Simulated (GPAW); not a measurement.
# Calculated records

```
! title: Li K ELNES/XANES of Li on a B site (antisite) in LiB from DFT
! method: X-ray absorption from dipole matrix elements to empty bands, plane-wave PAW LDA (and 2 further levels or steps)
! program: GPAW 26.7.0
! settings of one run: absorber element Li, edge K, core hole XCH, cutoff 450 eV, 3×3×3 k-mesh, smearing width 0.1 eV, charge keyword -1 e, hole distance 6.945 Å, k mesh spectrum 4×4×4, empty bands 122, core width tabulated 0.036 eV
! cost: 7 runs, 17 min in all on 4 MPI ranks of Intel Xeon Platinum 8259CL at 2.50GHz (Skylake/Cascade Lake), shared host (the runs of this entry)
! notes: The mesh is coarse (0.27 Å⁻¹ between points), so small maxima may be mesh ripples.
! absorber and edge: Li K, atom 1 of the ground-state input (counted from 1)
! surroundings: 2 B at 1.85 Å (linear; the defect atom itself)
! highest intensity below 16 eV: 13.3 eV above the zero, height 1.74
! photon energy of the zero, with the added terms: 51.1 eV (raw 54.5 eV; LDA puts this hole about 1 eV below PBE, itself good to a few eV)
CELL_PARAMETERS angstrom
0.00000 -6.94501 0.00000
6.01456 -3.47251 0.00000
-2.00485 3.47251 6.19076
ATOMIC_POSITIONS crystal
Li 0.12500 0.12500 0.37500
B 0.46486 0.46486 0.39457
B 0.30401 0.30401 0.91204
B 0.78514 0.78514 0.35543
B 0.62500 0.62500 0.87500
B 0.94599 0.94599 0.83796
B 0.02561 0.02561 0.07682
B 0.38532 0.38532 0.15595
B 0.22439 0.22439 0.67318
B 0.70479 0.70479 0.11436
B 0.54521 0.54521 0.63564
B 0.86468 0.86468 0.59405
Li 0.77211 0.47789 0.37500
Li 0.12500 0.77211 0.37500
Li 0.96101 0.62500 0.87500
Li 0.47789 0.12500 0.37500
Li 0.28899 0.96101 0.87500
Li 0.62500 0.28899 0.87500
Li 0.70320 0.03555 0.11029
Li 0.03555 0.37154 0.11029
Li 0.87846 0.21445 0.63971
Li 0.37154 0.70320 0.11029
Li 0.21445 0.54680 0.63971
Li 0.54680 0.87846 0.63971
```

[Logs are printed without paths, hosts, clocks, repeated set-up lines and the standing remarks that a program may print on its own settings, such as how far it seeks lower states.]

[Hosts, paths, dates, database ids (printed as entryN), source tags and the programs' standing remarks are cut or masked in the printed files.]

[Lists of maxima count a maximum above −3 eV only where it reaches 4 % of the highest in the window and stands out from its surroundings by 2 % of it (1.5 % where it reaches 55 %); shoulders and weaker maxima are passed over, and of the rest the first, up to two pre-edge ones and the few strongest are named.]
